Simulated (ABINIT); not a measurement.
CdS (Greenockite), treated twice.

The structure is hexagonal, space group P6_3mc (No. 186). The conventional cell has a = 4.137 Å, b = 4.137 Å, c = 6.714 Å, α = 90.00°, β = 90.00°, γ = 120.00°. Nearest to Cd lie 4 S at 2.52 to 2.53 Å. Nearest to S lie 4 Cd at 2.52 to 2.53 Å. Farther neighbours and most contacts between anions are not listed.

```xyz
4
Lattice="4.1370 0.0000 0.0000 -2.0685 3.5827 0.0000 0.0000 0.0000 6.7144" Properties=species:S:1:pos:R:3 pbc="T T T"
Cd    2.0685    1.1942    0.0000
Cd    0.0000    2.3885    3.3572
S     2.0685    1.1942    2.5179
S     0.0000    2.3885    5.8751
```

The cell and positions come from the Crystallography Open Database and are kept as given unless a step says otherwise.

The first (ABINIT, G0W0 on PBE, norm-conserving files, 3×3×2 mesh, 147 bands, screening to 130.6 eV, Godby-Needs plasmon pole) moved the gap on the mesh from 1.20 eV to 2.03 eV.

**Question.** What gap does the second give (ABINIT, evGW0 on PBE, norm-conserving files, 3×3×2 mesh, 147 bands, screening to 130.6 eV, Godby-Needs plasmon pole, carried to self-consistency)?

2.17 eV, that is +0.14 eV from the first. Updating the levels in G widens the gap a little.

The 3×3×2 mesh is coarse for this cell, which bears on the long-range parts of exchange and screening.

The many-body steps are scalar-relativistic: spin-orbit coupling is not in them.

Measured cost of this study's runs, whether or not they are used above (ABINIT, PBE, CdS, 4 atoms, cutoff 47 Ha), on shared hosts:

| run | k-mesh | bands | screening cutoff | frequencies | hardware | runs | wall time |
| --- | --- | --- | --- | --- | --- | --- | --- |
| SCF | 3×3×4 | – | – | – | 8 MPI ranks of Arm Neoverse V1 | 1 | 37 s |
| states at fixed density | 3×3×2 | 161 | – | – | 6 MPI ranks of Arm Neoverse V1 | 1 | 87 s |
| screening | 3×3×2 | 147 | 4.8 Ha | plasmon pole | 8 MPI ranks of Arm Neoverse V1 | 1 | 39 s |
| G0W0 self-energy | 3×3×2 | 147 | 4.8 Ha | plasmon pole | 8 MPI ranks of Arm Neoverse V1 | 1 | 6.1 s |
| evGW0 self-energy, one cycle | 3×3×2 | 147 | 4.8 Ha | plasmon pole | 8 MPI ranks of Arm Neoverse V1 | 3 | 2.4 min each |

Each time is that of one step. Some steps read the files of earlier runs, which need not all be listed here.

[Paths, hosts, dates, memory and timing lines, banners, echoed tables and standing remarks are left out of the program output.]

[Logs are printed without paths, hosts, clocks, repeated set-up lines and the standing remarks that a program may print on its own settings, such as how far it seeks lower states.]

[Runs of the session that timed out or met a known fault of the program may be left out.]

[Hosts, paths, dates, database ids (printed as entryN), source tags and the programs' standing remarks are cut or masked in the printed files.]

[G0W0 gaps are taken among the corrected bands and points alone; a level outside them can change the order at an edge.]

[Where the unnamed code stands beside ABINIT at settings called matched, ABINIT's density can come from a denser mesh and the files from another edition; pairs whose starting gaps differed by over 0.03 eV were left out, so agreement reads better than it is.]
